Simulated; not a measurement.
# Charge state 0 of Si_C in SiC (F-43m)

Aim: the structure, spin and electronic states of Si_C in SiC (F-43m) with charge 0. The model is a cell of 54 host atoms with 1 C taken out and 1 Si put in.

Calculated with an electronic-structure code; plane-wave PAW DFT, r2SCAN; relaxation and single points of a defect supercell.

### Step 1. The structure

The cell holds 54 atoms: 28 Si and 26 C. Its edges and angles: a = 9.242 Å, b = 9.242 Å, c = 9.242 Å, α = 60.0°, β = 60.0°, γ = 60.0°. It derives from SiC (space group F-43m). Nearest the centre at fractional (0.417, 0.417, 0.417): Si28 at 0.00 Å, Si29 at 1.89 Å, Si45 at 1.89 Å, Si33 at 1.89 Å, Si27 at 1.89 Å, C46 at 3.08 Å, C34 at 3.08 Å, C30 at 3.08 Å.

Known beforehand: the electronic dielectric constant, 7.01, and the static one, 10.34, computed on the host (DFPT, PBEsol, on the LDA cell), and a cell off the functional's own equilibrium shifts the ionic part.

The cell's shortest repeat is 9.2 Å.

### Step 2. Relaxing the atoms, r2SCAN

Each atom starts 0.05 Å or so off its site in a random direction: a symmetric start keeps its symmetry, and would miss off-centre moves and Jahn–Teller distortions. Forces are taken on a 2×2×2 shifted mesh.

The input, q0.relax/input.yaml:

```yaml
crystal:
  lattice:
    - [0.0, 6.53484224, 6.53484224]
    - [6.53484224, 0.0, 6.53484224]
    - [6.53484224, 6.53484224, 0.0]
  atoms:
    - { symbol: Si, position: [0.0, 0.0, 0.0] }
    - { symbol: C, position: [0.08333333, 0.08333333, 0.08333333] }
    - { symbol: Si, position: [0.0, 0.0, 0.33333333] }
    - { symbol: C, position: [0.08333333, 0.08333333, 0.41666667] }
    - { symbol: Si, position: [0.0, 0.0, 0.66666667] }
    - { symbol: C, position: [0.08333333, 0.08333333, 0.75] }
    - { symbol: Si, position: [0.0, 0.33333333, 0.0] }
    - { symbol: C, position: [0.08333333, 0.41666667, 0.08333333] }
    - { symbol: Si, position: [0.0, 0.33333333, 0.33333333] }
    - { symbol: C, position: [0.08333333, 0.41666667, 0.41666667] }
    - { symbol: Si, position: [0.0, 0.33333333, 0.66666667] }
    - { symbol: C, position: [0.08333333, 0.41666667, 0.75] }
    - { symbol: Si, position: [0.0, 0.66666667, 0.0] }
    - { symbol: C, position: [0.08333333, 0.75, 0.08333333] }
    - { symbol: Si, position: [0.0, 0.66666667, 0.33333333] }
    - { symbol: C, position: [0.08333333, 0.75, 0.41666667] }
    - { symbol: Si, position: [0.0, 0.66666667, 0.66666667] }
    - { symbol: C, position: [0.08333333, 0.75, 0.75] }
    - { symbol: Si, position: [0.33333333, 0.0, 0.0] }
    - { symbol: C, position: [0.41666667, 0.08333333, 0.08333333] }
    - { symbol: Si, position: [0.33333333, 0.0, 0.33333333] }
    - { symbol: C, position: [0.41666667, 0.08333333, 0.41666667] }
    - { symbol: Si, position: [0.33333333, 0.0, 0.66666667] }
    - { symbol: C, position: [0.41666667, 0.08333333, 0.75] }
    - { symbol: Si, position: [0.33333333, 0.33333333, 0.0] }
    - { symbol: C, position: [0.41666667, 0.41666667, 0.08333333] }
    - { symbol: Si, position: [0.33333333, 0.33333333, 0.33333333] }
    - { symbol: Si, position: [0.41666667, 0.41666667, 0.41666667] }
    - { symbol: Si, position: [0.33333333, 0.33333333, 0.66666667] }
    - { symbol: C, position: [0.41666667, 0.41666667, 0.75] }
    - { symbol: Si, position: [0.33333333, 0.66666667, 0.0] }
    - { symbol: C, position: [0.41666667, 0.75, 0.08333333] }
    - { symbol: Si, position: [0.33333333, 0.66666667, 0.33333333] }
    - { symbol: C, position: [0.41666667, 0.75, 0.41666667] }
    - { symbol: Si, position: [0.33333333, 0.66666667, 0.66666667] }
    - { symbol: C, position: [0.41666667, 0.75, 0.75] }
    - { symbol: Si, position: [0.66666667, 0.0, 0.0] }
    - { symbol: C, position: [0.75, 0.08333333, 0.08333333] }
    - { symbol: Si, position: [0.66666667, 0.0, 0.33333333] }
    - { symbol: C, position: [0.75, 0.08333333, 0.41666667] }
    - { symbol: Si, position: [0.66666667, 0.0, 0.66666667] }
    - { symbol: C, position: [0.75, 0.08333333, 0.75] }
    - { symbol: Si, position: [0.66666667, 0.33333333, 0.0] }
    - { symbol: C, position: [0.75, 0.41666667, 0.08333333] }
    - { symbol: Si, position: [0.66666667, 0.33333333, 0.33333333] }
    - { symbol: C, position: [0.75, 0.41666667, 0.41666667] }
    - { symbol: Si, position: [0.66666667, 0.33333333, 0.66666667] }
    - { symbol: C, position: [0.75, 0.41666667, 0.75] }
    - { symbol: Si, position: [0.66666667, 0.66666667, 0.0] }
    - { symbol: C, position: [0.75, 0.75, 0.08333333] }
    - { symbol: Si, position: [0.66666667, 0.66666667, 0.33333333] }
    - { symbol: C, position: [0.75, 0.75, 0.41666667] }
    - { symbol: Si, position: [0.66666667, 0.66666667, 0.66666667] }
    - { symbol: C, position: [0.75, 0.75, 0.75] }
  host:
    repeats: [3, 3, 3]
    atoms:
      - { symbol: Si, position: [0.0, 0.0, 0.0] }
      - { symbol: C, position: [0.25, 0.25, 0.25] }
basis:
  ecutwfc: 500
  xc_grid: 2
hamiltonian:
  xc: r2scan
kpoints:
  mp_grid: { grid: [2, 2, 2], shift: [0.5, 0.5, 0.5] }
scf:
  occupations: { method: fixed }
  max_iter: 100
output:
  forces: true
  charged_corrections:
    epsilon: 7.01
    static_epsilon: 10.34
    defect_position: [0.416667, 0.416667, 0.416667]
relax:
  f_tol: 0.02
  max_steps: 80
  random_displacement: { amplitude: 0.05, seed: 5665 }
checkpoint:
  write: "../q0.relax.run"
  compress: false
  write_wavefunctions: true
  write_every: 100000
```

Run with:

```console
dft run input.yaml --threads 4 --pin off --max-ram 7536MiB --backend cpu --events-out ev --progress --plain --runs-dir out
```

Numbers of over 12 decimals in the logs are rounded to 6 here.

What it wrote:

```text
[... repeated set-up lines and file paths are left out, and long positions are rounded to six places ...]
Engine: dft, aarch64-unknown-linux-gnu
Pseudopotentials: kind: paw
Pseudopotential: Si, paw, valence charge 4, recommended cutoff 500 eV (meta_gga), Si.paw
Pseudopotential: C, paw, valence charge 4, recommended cutoff 500 eV (meta_gga), C.paw
Functional definition: r2SCAN
  parameter k0 = 0.174
  parameter k1 = 0.065
  parameter a1 = 4.9479
  exchange = r2scan_x(k0 = k0, k1 = k1, a1 = a1)
  correlation = r2scan_c
Crystal: 54 atoms, lattice volume = 558.130 Å³
Basis set: ecut = 500 eV, 14163 PW (Γ), exchange–correlation on 144×144×144 points (8 copies of the dense FFT grid, shifted against one another)
Bands: 162, of which v1, the nominal top of the filled ones, is band 108 counted from 1 (107 counted from 0)
Symmetry: 1 space group operations
k-points: 4 of 8 (time reversal used)
Non-local potential: Si, projectors of the file, l = 0: 2, l = 1: 2, l = 2: 2
Non-local potential: C, projectors of the file, l = 0: 2, l = 1: 2, l = 2: 1
PAW form: soft (Blöchl's): semilocal exchange-correlation on the pseudo side does not see the compensation charge
PAW frozen core: Si, regenerated for the run's functional (the file was generated under x = pbe(κ = 0.804, μ = 0.219515), c = pbe(β = 0.066725))
PAW frozen core: C, regenerated for the run's functional (the file was generated under x = pbe(κ = 0.804, μ = 0.219515), c = pbe(β = 0.066725))
PAW one-centre angular grid: Si, 302 points (default); XC on 160 Gauss nodes
PAW one-centre angular grid: C, 302 points (default); XC on 239 of its mesh's 2573 points in the sphere
Initial density: superposition of atomic densities (neutral atoms: chi_scale 0, normalization atom), corrected by the library's trained network
Initial wavefunctions: pseudopotential atomic-orbital guess
Functional: x = r2scan, c = r2scan; τ floored in thin density (d = 2e-4 eV/Å³)
SCF iter   1: F=—  HF=-24441.471709 eV  |F-HF|=—  |Δ(HF+E_count)|=         —  Δρ=6.23e-3  dr2=2.13e-1  dr2_τ=5.22e0  ethr=1.77e-3  ⟨swp⟩=5.0  Hψ=2322  notcnv=0  defer=207
preconditioner: auto → Resta (q_TF=auto, 2.329 Å⁻¹)  ε∞=4.3  [insulator: Δε(μ)=1.929 eV  Ē_g=12.704 eV  n_scr=112 (ndim 8)  ℏωp=23.1 eV  f_vac=0.000  ε∞_Penn≈4.3]
SCF iter   2: F=—  HF=-24442.666905 eV  |F-HF|=—  |Δ(HF+E_count)|=    1.20e0  Δρ=4.70e-3  dr2=9.23e-2  dr2_τ=1.33e-3  ethr=9.84e-5  ⟨swp⟩=3.0  Hψ=1129  notcnv=0  defer=208
SCF iter   3: F=—  HF=-24442.657504 eV  |F-HF|=—  |Δ(HF+E_count)|=   9.40e-3  Δρ=1.11e-3  dr2=6.98e-3  dr2_τ=5.63e-4  ethr=4.27e-5  ⟨swp⟩=3.0  Hψ=887  notcnv=0  defer=208
SCF iter   4: F=—  HF=-24442.657641 eV  |F-HF|=—  |Δ(HF+E_count)|=   1.37e-4  Δρ=1.98e-4  dr2=1.42e-4  dr2_τ=4.42e-5  ethr=3.23e-6  ⟨swp⟩=2.0  Hψ=1010  notcnv=0  defer=208
SCF iter   5: F=—  HF=-24442.657696 eV  |F-HF|=—  |Δ(HF+E_count)|=   5.55e-5  Δρ=7.08e-5  dr2=2.27e-5  dr2_τ=1.25e-6  ethr=6.58e-8  ⟨swp⟩=2.0  Hψ=891  notcnv=0  defer=208
SCF iter   6: F=-24442.657709 eV  HF=-24442.657709 eV  |F-HF|=1.32e-8  |Δ(HF+E_count)|=   1.25e-5  Δρ=1.74e-5  dr2=1.56e-6  dr2_τ=1.46e-7  ethr=4.63e-9  ⟨swp⟩=4.0  Hψ=1874  notcnv=0
SCF 1 converged in 6 iterations: F = -24442.657709 eV  dr2 = 1.56e-6
  greatest PAW one-centre occupation: 0.795 electrons in one spin orbital (limit 2), on the Si atom at site 27 (counted from 0), in its partial waves of l = 0
relax step   1: F+E_penalty+E_count = -24442.65770874 eV  Δ(F+E_penalty+E_count) = +0.000e0 eV  max|allowed force component| = 8.303e0 eV/Å  Δτ_max = 0.0000 Å  (6 SCF iters, dr2 threshold 1.00e-5 eV, accepted)
[... the SCF cycles and remarks between the steps are left out from here to the last step ...]
relax step   2: F+E_penalty+E_count = -24447.87785648 eV  Δ(F+E_penalty+E_count) = -5.220e0 eV  max|allowed force component| = 1.966e0 eV/Å  Δτ_max = 0.1971 Å  (5 SCF iters, dr2 threshold 1.00e-4 eV, accepted)
relax step   3: F+E_penalty+E_count = -24448.61428868 eV  Δ(F+E_penalty+E_count) = -7.364e-1 eV  max|allowed force component| = 1.609e-1 eV/Å  Δτ_max = 0.0840 Å  (5 SCF iters, dr2 threshold 1.00e-4 eV, accepted)
relax step   4: F+E_penalty+E_count = -24448.61915265 eV  Δ(F+E_penalty+E_count) = -4.864e-3 eV  max|allowed force component| = 1.165e-2 eV/Å  Δτ_max = 0.0096 Å  (4 SCF iters, dr2 threshold 1.62e-6 eV, accepted)
iter 1 solved again at ethr=3.79e-10 eV; its pass at ethr=3.10e-3 eV (dr2=8.20e-7 eV) is discarded
SCF iter   1: F=—  HF=-24448.619153 eV  |F-HF|=—  |Δ(HF+E_count)|=         —  Δρ=1.23e-5  dr2=8.20e-7  dr2_τ=6.18e-8  ethr=3.79e-10  ⟨swp⟩=1.0  Hψ=1528  notcnv=0  defer=189
SCF iter   2: F=—  HF=-24448.619153 eV  |F-HF|=—  |Δ(HF+E_count)|=   1.29e-7  Δρ=7.36e-6  dr2=2.63e-7  dr2_τ=5.53e-9  ethr=3.79e-10  ⟨swp⟩=2.0  Hψ=844  notcnv=0  defer=189
SCF iter   3: F=-24448.619153 eV  HF=-24448.619153 eV  |F-HF|=1.79e-9  |Δ(HF+E_count)|=   1.17e-7  Δρ=1.56e-6  dr2=1.35e-8  dr2_τ=2.33e-9  ethr=4.63e-11  ⟨swp⟩=4.0  Hψ=1856  notcnv=0
SCF 5 converged in 3 iterations: F = -24448.619153 eV  dr2 = 1.35e-8
relax step   5: F+E_penalty+E_count = -24448.61915287 eV  Δ(F+E_penalty+E_count) = -2.127e-7 eV  max|allowed force component| = 1.153e-2 eV/Å  Δτ_max = 0.0000 Å  (3 SCF iters, accepted)
NSCF: frozen V_eff on 4 k-points
the band table was solved once a step of the walk had ended and its energy, with any forces and stress, was formed, with the checks that follow a solve (3705 applications of the Hamiltonian). They found nothing against the state; [...]
iter 1 solved again at ethr=6.24e-12 eV; its pass at ethr=3.10e-3 eV (dr2=1.35e-8 eV) is discarded
SCF iter   1: F=—  HF=-24448.619153 eV  |F-HF|=—  |Δ(HF+E_count)|=         —  Δρ=1.56e-6  dr2=1.35e-8  dr2_τ=2.33e-9  ethr=6.24e-12  ⟨swp⟩=1.0  Hψ=1812  notcnv=0
SCF iter   2: F=-24448.619153 eV  HF=-24448.619153 eV  |F-HF|=1.90e-9  |Δ(HF+E_count)|=   2.66e-9  Δρ=9.16e-7  dr2=4.40e-9  dr2_τ=1.12e-10  ethr=6.24e-12  ⟨swp⟩=3.0  Hψ=1365  notcnv=0
SCF 6 converged in 2 iterations: F = -24448.619153 eV  dr2 = 4.40e-9
NSCF: frozen V_eff on 4 k-points
the band table was solved once a step of the walk had ended and its energy, with any forces and stress, was formed, with the checks that follow a solve (2328 applications of the Hamiltonian). They found nothing against the state; [...]
SCF converged after 2 iterations
Free energy (F): -24448.619153 eV
Harris-Foulkes:  -24448.619153 eV  (|F-HF|=1.90e-9)
Internal energy: -24448.619153 eV  (E = F + TS)
E sigma→0 (E₀):  -24448.619153 eV
Fermi energy:    10.115151 eV
--- Per-component energies (eV) ---
  E_band       = 725.043273
  E_kinetic    = 3650.790989
  E_local      = -2748.165259  (includes V_loc(G=0)·N_el)
  E_nonlocal   = 1371.512052
  E_hartree    = 873.852751
  E_xc         = -2750.375403
  E_vxc        = -3200.714593  (∫ρ·V_xc dr)
  E_paw        = -17169.610347  (= ΣΔE_a)
  E_vpaw       = -245.496497  (= ΣTr[D̂ρ^β])
  E_aug_tail   = 0.000225  (compensation charges beyond the density's cutoff)
  E_vtau       = 149.410815  (kinetic-family band-sum trace: ∫τ·v_τ [+ j·A + Jᵃ·Aᵃ] dr)
  E_ewald      = -7673.839920
  E_core_change = -2.784241  (= ΣΔE_core)
  E_smearing   = -0.000000  (= −TS)
  E_closure    = 0.000000  (closes the sum)
  Σ components = -24448.619153   (vs F -24448.619153, Δ=0.00e0)
--- Forces (eV/Å), atoms counted from 1 ---
  atom   1  Si     0.00204658     0.00251164     0.00152475
  atom   2  C     -0.00077134    -0.00032695    -0.00069785
  [... 23 atoms left out ...]
  atom  26  C      0.00075752     0.00012792    -0.00157141
  atom  27  Si    -0.00783611    -0.01012025    -0.00741463
  atom  28  Si     0.00277801     0.00302411     0.00521678
  atom  29  Si     0.00928962     0.00359863    -0.00690697
  atom  30  C     -0.00247633    -0.00329862     0.00040982
  [... 1 atom left out ...]
  atom  32  C      0.00031769     0.00063154    -0.00013264
  atom  33  Si     0.00588499    -0.01000771     0.00340947
  atom  34  C     -0.00007620     0.00225355     0.00027584
  [... 10 atoms left out ...]
  atom  45  Si    -0.01154715     0.00632953     0.00104659
  atom  46  C     -0.00052481     0.00070963     0.00150636
  [... 8 atoms left out ...]
  max |Σ_I F_I| component: 9.65e-4 eV/Å
--- Band table (eV) ---
  k-point 0: bands = ["-6.5986", "-5.5148", "-4.8689", "-4.8686", [... 154 left out ...] "17.9312", "18.3158", "18.3933", "18.4361"]
  k-point 1: bands = ["-6.2369", "-5.8660", "-5.4934", "-5.1957", [... 154 left out ...] "18.1651", "18.1943", "18.2737", "18.3288"]
  [... further k-points left out ...]
--- Relaxed structure (5 steps of the walk, 5 accepted, 0 SCFs on fresh bases) ---
  F+E_penalty+E_count = -24448.61915287 eV   max|allowed force component| = 1.153e-2 eV/Å
  atoms:
    - { symbol: Si, position: [0.000267, 5.54125234497721e-6, -0.000296] }
    - { symbol: C, position: [0.083646, 0.083391, 0.083086] }
    [... 23 atoms left out ...]
    - { symbol: C, position: [0.417177, 0.416911, 0.077197] }
    - { symbol: Si, position: [0.323073, 0.322799, 0.322547] }
    - { symbol: Si, position: [0.416854, 0.416577, 0.416326] }
    - { symbol: Si, position: [0.323052, 0.322749, 0.697627] }
    - { symbol: C, position: [0.417187, 0.416918, 0.754776] }
    [... 1 atom left out ...]
    - { symbol: C, position: [0.417211, 0.755117, 0.077137] }
    - { symbol: Si, position: [0.323069, 0.697885, 0.322478] }
    - { symbol: C, position: [0.417190, 0.755047, 0.416620] }
    [... 10 atoms left out ...]
    - { symbol: Si, position: [0.698159, 0.322832, 0.322469] }
    - { symbol: C, position: [0.755301, 0.416943, 0.416635] }
    [... 8 atoms left out ...]
```

It took 2 min on 4 threads of Arm Neoverse V1, shared host; peak memory 2.7 GiB; 7.7 min of CPU time.

Step by step:

```tsv
step	energy less that of the first step (eV)	largest force component (eV/Å)
1	0.0000	8.3029
2	-5.2201	1.9662
3	-5.9566	0.1609
4	-5.9614	0.0116
5	-5.9614	0.0115
```

The atoms that moved most (Å, from the sites as typed, ahead of the random displacement, the mean shift of all atoms taken out):

```tsv
atom	dx	dy	dz	length
Si29	0.136	0.136	-0.137	0.236
Si27	-0.136	-0.136	-0.137	0.236
Si45	-0.137	0.136	0.136	0.236
Si33	0.136	-0.137	0.136	0.236
C24	-0.004	0.036	-0.036	0.051
C32	-0.004	-0.036	0.036	0.051
C44	-0.036	-0.004	0.036	0.051
C12	0.036	-0.004	-0.036	0.051
```

The largest force component ends at 0.0115 eV/Å, within the tolerance of 0.02 eV/Å. The energy fell by 5.96 eV, counted from the randomly displaced start.

Neighbours of Si28 at the end:

```tsv
atom	distance (Å)
Si29	2.123
Si45	2.123
Si33	2.123
Si27	2.123
C46	3.131
C34	3.131
C30	3.131
C10	3.131
C40	3.131
C22	3.131
C26	3.131
C12	3.131
C16	3.131
C24	3.131
C44	3.132
C32	3.132
```

(Continued in part 2 of 2.)

[Logs are printed without paths, hosts, clocks, repeated set-up lines and the standing remarks that a program may print on its own settings, such as how far it seeks lower states.]

[Hosts, paths, dates, database ids (printed as entryN), source tags and the programs' standing remarks are cut or masked in the printed files.]

[A defect's name tells the site on which it was built; relaxed atoms can leave that site.]

[For some hosts the program warned that the k-mesh of the response run may be too coarse for force constants and the static dielectric constant; such warnings are not shown here.]
